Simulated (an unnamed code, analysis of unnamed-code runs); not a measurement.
# AlCl3 (C2/m): the host for defect calculations

Before any defect goes in: AlCl3 (C2/m) at rest, and how it screens a charge.

Calculated with the unnamed code; plane-wave PAW DFT, LDA; relaxation of the host's cell and atoms, in the first sound run; inputs show where later runs differ.

**1. The structure**

Symmetry: C2/m, No. 12, monoclinic system. Conventional cell: a = 5.956 Å, b = 10.311 Å, c = 6.292 Å, α = 90.00°, β = 107.74°, γ = 90.00°. Nearest to Al lie 6 Cl at 2.32 to 2.33 Å. Nearest to Cl lie 2 Al at 2.33 Å. Cl has 2 Al at 2.32 to 2.33 Å nearest. Farther neighbours and most contacts between anions are not listed.

**2. Host cell relaxation**

Cell and atoms are relaxed together, until forces and stress fall under their thresholds.

cell/input.yaml reads:

```yaml
crystal:
  lattice:
    - [2.9781043, -5.1552724, 0.0]
    - [2.9781043, 5.1552724, 0.0]
    - [-1.9167379, 0.0, 5.99308]
  atoms:
    - { symbol: Al, position: [0.83339891, 0.16660109, 0.0] }
    - { symbol: Al, position: [0.16660109, 0.83339891, 0.0] }
    - { symbol: Cl, position: [0.7888121, 0.7888121, 0.77849366] }
    - { symbol: Cl, position: [0.2111879, 0.2111879, 0.22150634] }
    - { symbol: Cl, position: [0.57096181, 0.93030843, 0.22057693] }
    - { symbol: Cl, position: [0.06969157, 0.42903819, 0.77942307] }
    - { symbol: Cl, position: [0.42903819, 0.06969157, 0.77942307] }
    - { symbol: Cl, position: [0.93030843, 0.57096181, 0.22057693] }
basis:
  ecutwfc: 420
  xc_grid: 2
hamiltonian:
  xc: lda
kpoints:
  mp_grid: { grid: [6, 6, 5] }
scf:
  occupations: { method: fixed }
  max_iter: 100
relax:
  f_tol: 0.005
  max_steps: 60
  cell: {}
output:
  forces: true
  stress: true
checkpoint:
  write: "../cell.run"
  compress: false
  write_wavefunctions: false
  write_every: 100000
```

The run is started by

```console
$ dft run input.yaml --threads 4 --pin off --max-ram 7536MiB --backend cpu --events-out ev --progress --plain --runs-dir out
```

Numbers of over 12 decimals in the logs are rounded to 6 here.

Output:

```text
[... repeated set-up lines and file paths are left out, and long positions are rounded to six places ...]
Engine: dft, x86_64-unknown-linux-gnu
Pseudopotentials: kind: paw
Pseudopotential: Al, paw, valence charge 3, recommended cutoff 420 eV (normal), Al.paw
Pseudopotential: Cl, paw, valence charge 7, recommended cutoff 420 eV (normal), Cl.paw
Functional definition: SPW92
  exchange = slater_x
  correlation = pw_c
Crystal: 8 atoms, lattice volume = 184.023 Å³
Basis set: ecut = 420 eV, 3589 PW (Γ), exchange–correlation on 80×80×90 points (8 copies of the dense FFT grid, shifted against one another)
Bands: 32, of which v1, the nominal top of the filled ones, is band 24 counted from 1 (23 counted from 0)
Symmetry: 4 space group operations
Space group: C2/m (ITA 12), of the structure as read, at distance tolerance 5.7e-5 Å
k-points: 55 of 180
Non-local potential: Al, projectors of the file, l = 0: 2, l = 1: 2, l = 2: 1
Non-local potential: Cl, projectors of the file, l = 0: 2, l = 1: 2, l = 2: 2
PAW form: soft (Blöchl's): semilocal exchange-correlation on the pseudo side does not see the compensation charge
PAW frozen core: Al, regenerated for the run's functional, and the local potential with it (the file was generated under x = pbe(κ = 0.804, μ = 0.219515), c = pbe(β = 0.066725))
PAW frozen core: Cl, regenerated for the run's functional, and the local potential with it (the file was generated under x = pbe(κ = 0.804, μ = 0.219515), c = pbe(β = 0.066725))
PAW one-centre angular grid: Al, 110 points (default); XC on 64 Gauss nodes
PAW one-centre angular grid: Cl, 110 points (default); XC on 64 Gauss nodes
Initial density: superposition of atomic densities (neutral atoms: chi_scale 0, normalization atom), corrected by the library's trained network
Initial wavefunctions: pseudopotential atomic-orbital guess
Functional: x = slater, c = lda
SCF iter   1: F=—  HF=-7302.524618 eV  |F-HF|=—  |Δ(HF+E_count)|=         —  Δρ=6.12e-3  dr2=6.56e-2  ethr=1.77e-3  ⟨swp⟩=6.4  Hψ=7134  notcnv=0  defer=326
preconditioner: auto → Resta (q_TF=auto, 2.181 Å⁻¹)  ε∞=3.4  [insulator: Δε(μ)=4.981 eV  Ē_g=12.322 eV  n_scr=32 (ndim 8)  ℏωp=19.0 eV  f_vac=0.053  ε∞_Penn≈3.4]
SCF iter   2: F=—  HF=-7302.507283 eV  |F-HF|=—  |Δ(HF+E_count)|=   1.73e-2  Δρ=3.07e-3  dr2=1.25e-2  ethr=1.37e-4  ⟨swp⟩=3.0  Hψ=3334  notcnv=0  defer=330
SCF iter   3: F=—  HF=-7302.503785 eV  |F-HF|=—  |Δ(HF+E_count)|=   3.50e-3  Δρ=5.51e-4  dr2=4.23e-4  ethr=2.60e-5  ⟨swp⟩=2.1  Hψ=2614  notcnv=0  defer=275
automatic band count: iteration 3 solves 31 bands in place of 32: the levels show a gap, and the empty bands left out lie too high to hold charge; the band table lists the bands solved (type scf.n_extra_bands for more)
SCF iter   4: F=—  HF=-7302.503746 eV  |F-HF|=—  |Δ(HF+E_count)|=   3.90e-5  Δρ=7.53e-5  dr2=1.45e-5  ethr=8.82e-7  ⟨swp⟩=2.7  Hψ=2805  notcnv=0  defer=275
SCF iter   5: F=—  HF=-7302.503794 eV  |F-HF|=—  |Δ(HF+E_count)|=   4.85e-5  Δρ=2.07e-5  dr2=1.37e-6  ethr=3.01e-8  ⟨swp⟩=2.0  Hψ=2631  notcnv=0  defer=266
SCF iter   6: F=-7302.503795 eV  HF=-7302.503795 eV  |F-HF|=2.06e-8  |Δ(HF+E_count)|=   1.91e-7  Δρ=3.75e-6  dr2=3.13e-8  ethr=2.08e-10  ⟨swp⟩=3.2  Hψ=7124  notcnv=0
SCF 1 converged in 6 iterations: F = -7302.503795 eV  dr2 = 3.13e-8
  greatest PAW one-centre occupation: 0.899 electrons in one spin orbital (limit 2), on the Cl atom at site 7 (counted from 0), in its partial waves of l = 0
relax step   1: F+E_penalty+E_count = -7302.50379462 eV  Δ(F+E_penalty+E_count) = +0.000e0 eV  max|allowed force component| = 1.269e-1 eV/Å  Δτ_max = 0.0000 Å  P = -2.082 GPa  Ω = 184.023 Å³  (6 SCF iters, dr2 threshold 1.00e-7 eV, accepted)
[... the SCF cycles and remarks between the steps are left out from here to the last step ...]
relax step   2: F+E_penalty+E_count = -7302.56096546 eV  Δ(F+E_penalty+E_count) = -5.717e-2 eV  max|allowed force component| = 1.969e-1 eV/Å  Δτ_max = 0.0652 Å  P = -0.662 GPa  Ω = 170.768 Å³  energy of the carried Pulay correction = +1.010e-3 eV  (6 SCF iters, dr2 threshold 8.00e-7 eV, accepted)
relax step   3: F+E_penalty+E_count = -7302.57887155 eV  Δ(F+E_penalty+E_count) = -1.791e-2 eV  max|allowed force component| = 1.699e-2 eV/Å  Δτ_max = 0.0052 Å  P = +0.159 GPa  Ω = 169.004 Å³  energy of the carried Pulay correction = +1.150e-3 eV  (4 SCF iters, dr2 threshold 8.00e-7 eV, accepted)
relax step   4: F+E_penalty+E_count = -7302.58113063 eV  Δ(F+E_penalty+E_count) = -2.259e-3 eV  max|allowed force component| = 1.411e-2 eV/Å  Δτ_max = 0.0129 Å  P = +0.093 GPa  Ω = 167.944 Å³  energy of the carried Pulay correction = +1.235e-3 eV  (4 SCF iters, dr2 threshold 2.71e-7 eV, accepted)
relax step   5: F+E_penalty+E_count = -7302.58124560 eV  Δ(F+E_penalty+E_count) = -1.150e-4 eV  max|allowed force component| = 3.777e-3 eV/Å  Δτ_max = 0.0037 Å  P = +0.004 GPa  Ω = 168.035 Å³  energy of the carried Pulay correction = +1.228e-3 eV  (4 SCF iters, dr2 threshold 3.53e-8 eV, accepted)
Initial wavefunctions: pseudopotential atomic-orbital guess (no wavefunctions were taken with the density)
iter 1 solved again at ethr=5.07e-7 eV; its pass at ethr=3.10e-3 eV (dr2=2.44e-4 eV) is discarded
SCF iter   1: F=—  HF=-7302.580445 eV  |F-HF|=—  |Δ(HF+E_count)|=         —  Δρ=4.78e-5  dr2=4.03e-7  ethr=5.07e-7  ⟨swp⟩=3.1  Hψ=11893  notcnv=0  defer=330
eigensolver tolerance schedule: the retry pair's looser diagonalisation over-reported the residual by 603.50 of it (diagonalisation noise at 0.11 of the residual, at the tolerance the schedule requests for it); [...]
SCF iter   2: F=—  HF=-7302.580470 eV  |F-HF|=—  |Δ(HF+E_count)|=   2.53e-5  Δρ=2.47e-5  dr2=1.12e-7  ethr=8.39e-10  ⟨swp⟩=2.0  Hψ=2798  notcnv=0  defer=326
SCF iter   3: F=—  HF=-7302.580470 eV  |F-HF|=—  |Δ(HF+E_count)|=   1.04e-7  Δρ=8.64e-7  dr2=1.26e-9  ethr=2.33e-10  ⟨swp⟩=1.8  Hψ=2369  notcnv=0  defer=326
SCF iter   4: F=—  HF=-7302.580470 eV  |F-HF|=—  |Δ(HF+E_count)|=  1.22e-10  Δρ=2.53e-7  dr2=2.10e-10  ethr=1.00e-12  ⟨swp⟩=5.0  Hψ=6824  notcnv=0
SCF iter   5: F=-7302.580470 eV  HF=-7302.580470 eV  |F-HF|=7.28e-12  |Δ(HF+E_count)|=    0.00e0  Δρ=1.22e-7  dr2=4.28e-11  ethr=1.00e-12  ⟨swp⟩=4.0  Hψ=5601  notcnv=0
SCF 6 converged in 5 iterations: F = -7302.580470 eV  dr2 = 4.28e-11
relax step   6: F+E_penalty+E_count = -7302.58047007 eV  Δ(F+E_penalty+E_count) = +7.755e-4 eV  max|allowed force component| = 3.734e-3 eV/Å  Δτ_max = 0.0000 Å  P = -0.002 GPa  Ω = 168.035 Å³  stress off target by 6.76e-3 GPa  SCF on the basis re-selected at this cell (its energy is not comparable with the rows above)  (5 SCF iters)
basis re-selected at this cell: Δ(F+E_penalty+E_count) = +7.755e-4 eV, ΔP = -0.007 GPa vs the last step (what re-selecting the basis moved, of the pressure what is left beyond the Pulay correction that the steps carried, after the strain that the cell walked [...]
SCF converged after 5 iterations
Free energy (F): -7302.580470 eV
Harris-Foulkes:  -7302.580470 eV  (|F-HF|=7.28e-12)
Internal energy: -7302.580470 eV  (E = F + TS)
E sigma→0 (E₀):  -7302.580470 eV
Fermi energy:    2.578184 eV
--- Per-component energies (eV) ---
  E_band       = -120.389934
  E_kinetic    = 1021.714458
  E_local      = -1477.405264  (includes V_loc(G=0)·N_el)
  E_nonlocal   = 200.738217
  E_hartree    = 460.917528
  E_xc         = -716.915982
  E_vxc        = -791.090524  (∫ρ·V_xc dr)
  E_paw        = -4637.142203  (= ΣΔE_a)
  E_vpaw       = 3.817517  (= ΣTr[D̂ρ^β])
  E_aug_tail   = 0.000591  (compensation charges beyond the density's cutoff)
  E_ewald      = -2155.742198
  E_core_change = 1.254383  (= ΣΔE_core)
  E_smearing   = -0.000000  (= −TS)
  E_closure    = 0.000000  (closes the sum)
  Σ components = -7302.580470   (vs F -7302.580470, Δ=0.00e0)
--- Forces (eV/Å), atoms counted from 1 ---
  atom   1  Al     0.00000000    -0.00373408    -0.00000000
  atom   2  Al    -0.00000000     0.00373408     0.00000000
  atom   3  Cl    -0.00000121    -0.00000000     0.00103197
  atom   4  Cl     0.00000121     0.00000000    -0.00103197
  atom   5  Cl    -0.00003458     0.00109025     0.00115326
  atom   6  Cl     0.00003458     0.00109025    -0.00115326
  atom   7  Cl     0.00003458    -0.00109025    -0.00115326
  atom   8  Cl    -0.00003458    -0.00109025     0.00115326
  max |Σ_I F_I| component: 2.17e-19 eV/Å
--- Stress (GPa, compression-positive) ---
        0.005369      -0.000000      -0.000343
       -0.000000      -0.006764      -0.000000
       -0.000343      -0.000000      -0.005928
  P = ⅓ Tr σ = -0.0024 GPa (-0.024 kbar)
--- Relaxed structure (5 steps of the walk, 5 accepted, 1 SCFs on fresh bases) ---
  F+E_penalty+E_count = -7302.58047007 eV   max|allowed force component| = 3.734e-3 eV/Å   (the final SCF, on the basis selected at the relaxed cell)
  cell:  # Å, volume = 168.0350 Å³
    - [2.922541, -5.058224, -0.00231931]
    - [2.922541, 5.058224, -0.00231931]
    - [-1.885644, 0.0, 5.684935]
  atoms:
    - { symbol: Al, position: [0.833409, 0.166591, 4.336808689942018e-19] }
    - { symbol: Al, position: [0.166591, 0.833409, 4.336808689942018e-19] }
    - { symbol: Cl, position: [0.780923, 0.780923, 0.766754] }
    - { symbol: Cl, position: [0.219077, 0.219077, 0.233246] }
    - { symbol: Cl, position: [0.574781, 0.929347, 0.231212] }
    - { symbol: Cl, position: [0.070653, 0.425219, 0.768788] }
    - { symbol: Cl, position: [0.425219, 0.070653, 0.768788] }
    - { symbol: Cl, position: [0.929347, 0.574781, 0.231212] }
```

Elapsed: 12 s, on 4 threads of Intel Xeon Platinum 8488C (Sapphire Rapids), shared host; peak memory 0.66 GiB.

Step by step:

| step | energy less that of the first step (eV) | largest force component (eV/Å) | pressure (GPa) | volume (Å³) |
| --- | --- | --- | --- | --- |
| 1 | 0.0000 | 0.1269 | -2.08 | 184.02 |
| 2 | -0.0572 | 0.1969 | -0.66 | 170.77 |
| 3 | -0.0751 | 0.0170 | 0.16 | 169.00 |
| 4 | -0.0773 | 0.0141 | 0.09 | 167.94 |
| 5 | -0.0775 | 0.0038 | 0.00 | 168.04 |
| 6* | -0.0767 | 0.0037 | 0.00 | 168.04 |

Relaxation steps marked * repeat the geometry before them on a plane-wave basis chosen anew for their cell, so energy and pressure can jump there.

Forces are held to the 4 operations that the run works with; a distortion that breaks them can't arise in this run.

| cell as run | before | after | change |
| --- | --- | --- | --- |
| a (Å) | 5.954 | 5.842 | -1.9 % |
| b (Å) | 5.954 | 5.842 | -1.9 % |
| c (Å) | 6.292 | 5.990 | -4.8 % |
| α (°) | 98.76 | 99.08 | +0.3 % |
| β (°) | 98.76 | 99.08 | +0.3 % |
| volume (Å³/atom) | 23.00 | 21.00 | -8.7 % |

The atoms that moved most (Å, as changes of fractional coordinates times the final cell):

| atom | dx | dy | dz | length |
| --- | --- | --- | --- | --- |
| Cl3 | -0.024 | 0.000 | -0.067 | 0.071 |
| Cl4 | 0.024 | 0.000 | 0.067 | 0.071 |
| Cl8 | -0.012 | 0.024 | 0.060 | 0.066 |
| Cl5 | -0.012 | -0.024 | 0.060 | 0.066 |
| Cl6 | 0.012 | -0.024 | -0.060 | 0.066 |
| Cl7 | 0.012 | 0.024 | -0.060 | 0.066 |

Numbers from this step:

| Quantity | Value |
| --- | --- |
| pressure | -0.002441 GPa |

The relaxation ends with a largest force component of 0.0037 eV/Å and a pressure of 0.00 GPa.

**3. Dielectric tensors of the host**

The response to a uniform electric field gives the electronic dielectric tensor.

This step: plane-wave PAW DFPT, PBEsol; dielectric tensors, Born charges and zone-centre modes of the host (unnamed code).

eps/input.yaml reads:

```yaml
crystal:
  lattice:
    - [2.9225408113, -5.0582243357, -0.0023193091]
    - [2.9225408113, 5.0582243357, -0.0023193091]
    - [-1.8856440126, 0.0, 5.6849348829]
  atoms:
    - { symbol: Al, position: [0.8334090913, 0.1665909087, 0.0] }
    - { symbol: Al, position: [0.1665909087, 0.8334090913, 0.0] }
    - { symbol: Cl, position: [0.780923039, 0.780923039, 0.7667537998] }
    - { symbol: Cl, position: [0.219076961, 0.219076961, 0.2332462002] }
    - { symbol: Cl, position: [0.5747811924, 0.9293473216, 0.2312123361] }
    - { symbol: Cl, position: [0.0706526784, 0.4252188076, 0.7687876639] }
    - { symbol: Cl, position: [0.4252188076, 0.0706526784, 0.7687876639] }
    - { symbol: Cl, position: [0.9293473216, 0.5747811924, 0.2312123361] }
basis:
  ecutwfc: 420
hamiltonian:
  xc: pbesol
kpoints:
  mp_grid: { grid: [5, 5, 4] }
scf:
  occupations: { method: fixed }
  max_iter: 100
phonons:
  method: dfpt
  dielectric: true
  rigid_motions: translations
```

Output:

```text
[...]
Crystal: 8 atoms, lattice volume = 168.035 Å³
Basis set: ecut = 420 eV, 3285 PW (Γ), exchange–correlation on 80×80×90 points (8 copies of the dense FFT grid, shifted against one another)
Bands: 32, of which v1, the nominal top of the filled ones, is band 24 counted from 1 (23 counted from 0)
Symmetry: 4 space group operations
k-points: 51 of 100 (irreducible under 1 space group operation, time reversal used)
[...]
SCF iter   1: F=—  HF=-7426.182755 eV  |F-HF|=—  |Δ(HF+E_count)|=         —  Δρ=4.21e-3  dr2=3.80e-2  ethr=1.77e-3  ⟨swp⟩=6.5  Hψ=6700  notcnv=0  defer=298
[...]
SCF iter   9: F=-7426.172119 eV  HF=-7426.172119 eV  |F-HF|=3.64e-12  |Δ(HF+E_count)|=  1.78e-10  Δρ=8.02e-8  dr2=1.88e-11  ethr=1.00e-12  ⟨swp⟩=16.9  Hψ=12707  notcnv=0
SCF 1 converged in 9 iterations: F = -7426.172119 eV  dr2 = 1.88e-11
[...]
NSCF: frozen V_eff on 9 k-points
DFPT response loops at Γ: preconditioner auto → none (the input reference at scf.mixing.eps_inf says where Resta's filter doesn't serve); β = 0.50; Broyden in place of MSR1
── the response to a field inside a basis, on 6×6×4 k-points: an SCF that follows is theirs, and a resumed run solves both again ──
Bands: 25, of which v1, the nominal top of the filled ones, is band 24 counted from 1 (23 counted from 0)
k-points: 42 of 144
[...]
Eigensolver: Dense (42 Hₖ)
SCF iter   1: F=—  HF=-7426.146222 eV  |F-HF|=—  |Δ(HF+E_count)|=         —  Δρ=1.48e-4  dr2=7.51e-6  ethr=1.00e-1
[...]
SCF iter   3: F=-7426.146233 eV  HF=-7426.146233 eV  |F-HF|=7.02e-9  |Δ(HF+E_count)|=   3.31e-6  Δρ=3.39e-6  dr2=2.00e-8  ethr=4.69e-9
SCF 1 converged in 3 iterations: F = -7426.146233 eV  dr2 = 2.00e-8
[...]
SCF converged after 9 iterations
Free energy (F): -7426.172119 eV
[...]
Internal energy: -7426.172119 eV  (E = F + TS)
E sigma→0 (E₀):  -7426.172119 eV
Fermi energy:    2.694705 eV
[...]
--- Band table (eV; the first three rows and the last of 51) ---
[...]
[... further k-points left out ...]
--- Phonons (Γ-DFPT): 9 representative perturbations + reference, on 51 of 100 k-points (Σ response iterations 31) ---
  k mesh reduced under 1 symmetry operation, with k and −k counted as one. Each operation leaves every solved perturbation unchanged. A smaller set is not considered because the run solves the response to a homogeneous field
  ASR residual: 6.455e-5 → 0.000e0 eV/Å²; symmetrization residual: 2.036e-6 eV/Å²
  ASR residual per site (eV/Å²): 2.31e-5 2.31e-5 6.46e-5 6.46e-5 2.72e-5 2.72e-5 2.72e-5 2.72e-5
  Γ frequencies (cm⁻¹): 0.00 0.00 0.00 114.58 116.71 136.20 169.54 169.89 173.91 175.98 208.48 212.68 245.68 246.12 251.59 251.88 308.00 308.86 336.06 341.47 342.60 406.45 407.40 459.35
  ε∞ (high-frequency dielectric tensor):
        3.398384     0.000000    -0.008508
        0.000000     3.403063    -0.000000
       -0.008508    -0.000000     3.027977
  ε⁰ (static dielectric tensor: ions relaxed, cell fixed):
        6.450520     0.000000    -0.015541
        0.000000     6.461916    -0.000000
       -0.015541    -0.000000     3.658270
  ε⁰ − ε∞ (ionic part):
        3.052137     0.000000    -0.007033
        0.000000     3.058852    -0.000000
       -0.007033    -0.000000     0.630293
  softest optical mode at Γ: 114.58 cm⁻¹; the repairs (sum rule, projections) moved no ω² at Γ by more than (1.04 cm⁻¹)²
  Born effective charges Z* (e; rows j = field, columns β = displacement):
    site 0:
         3.18735    0.00000   -0.00845
         0.00000    3.19200   -0.00000
        -0.01331   -0.00000    2.16178
    site 1:
         3.18735    0.00000   -0.00845
         0.00000    3.19200   -0.00000
        -0.01331   -0.00000    2.16178
    site 2:
        -0.67855    0.00000   -0.19046
         0.00000   -1.45082    0.00000
        -0.22147    0.00000   -0.71001
    site 3:
        -0.67855    0.00000   -0.19046
         0.00000   -1.45082    0.00000
        -0.22147    0.00000   -0.71001
    site 4:
        -1.25440    0.33124    0.09946
         0.32973   -0.87059    0.16855
         0.11739    0.20762   -0.72589
    site 5:
        -1.25440   -0.33124    0.09946
        -0.32973   -0.87059   -0.16855
         0.11739   -0.20762   -0.72589
    site 6:
        -1.25440    0.33124    0.09946
         0.32973   -0.87059    0.16855
         0.11739    0.20762   -0.72589
    site 7:
        -1.25440   -0.33124    0.09946
        -0.32973   -0.87059   -0.16855
         0.11739   -0.20762   -0.72589
  Z* charge neutrality: 8.421e-3 e pre-enforcement
  solved inside a basis spanned on kpoints, on 6×6×4 k-points, its susceptibility summed on 8×8×6: ε∞ is read to err by 9.1e-3, Z* by 1.4e-2 e (field_mesh: kpoints solves on kpoints); Z* is corrected for what the basis lacks
  optical modes at Γ without the LO–TO term, one row a degenerate level:
      ω (cm⁻¹)  modes    IR ((D/Å)²/amu)
        114.58      1             0.0000
        116.71      1             0.0000
        136.20      1             0.0321
        169.54      1             0.0000
        169.89      1             0.0000
        173.91      1             1.8128
        175.98      1             1.9276
[...]
optical modes at Γ + LO–TO along q̂ = [1.0000, 0.0000, 0.0000]:
      ω (cm⁻¹)  modes    IR ((D/Å)²/amu)
[...]
optical modes at Γ + LO–TO along q̂ = [0.0000, 1.0000, 0.0000]:
      ω (cm⁻¹)  modes    IR ((D/Å)²/amu)
[...]
optical modes at Γ + LO–TO along q̂ = [0.0000, 0.0000, 1.0000]:
      ω (cm⁻¹)  modes    IR ((D/Å)²/amu)
[...]
245.68      1             0.0000
        246.12      1             0.0000
        251.59      1             0.4628
        251.88      1             0.4615
        308.00      1             0.0935
        308.86      1             0.0000
        336.06      1             0.0000
        341.47      1            20.1439
        342.60      1            20.0112
        406.45      1             0.0000
        407.40      1             0.0000
        503.80      1            10.2157
```

Run time: 69 s. Hardware: 4 threads; peak memory 1.6 GiB.

Electronic dielectric tensor:

```
 3.40  0.00 -0.01
 0.00  3.40  0.00
-0.01  0.00  3.03
```

Static dielectric tensor:

```
 6.45  0.00 -0.02
 0.00  6.46  0.00
-0.02  0.00  3.66
```

The principal values of the electronic dielectric tensor are 3.03, 3.40 and 3.40. The principal values of the static dielectric tensor are 3.66, 6.45 and 6.46.

[end of part 1 of 3]

[Logs are printed without paths, hosts, clocks, repeated set-up lines and the standing remarks that a program may print on its own settings, such as how far it seeks lower states.]

[Hosts, paths, dates, database ids (printed as entryN), source tags and the programs' standing remarks are cut or masked in the printed files.]

[Runs of the host that timed out are not shown.]

[For some hosts the program warned that the k-mesh of the response run may be too coarse for force constants and the static dielectric constant; such warnings are not always shown.]
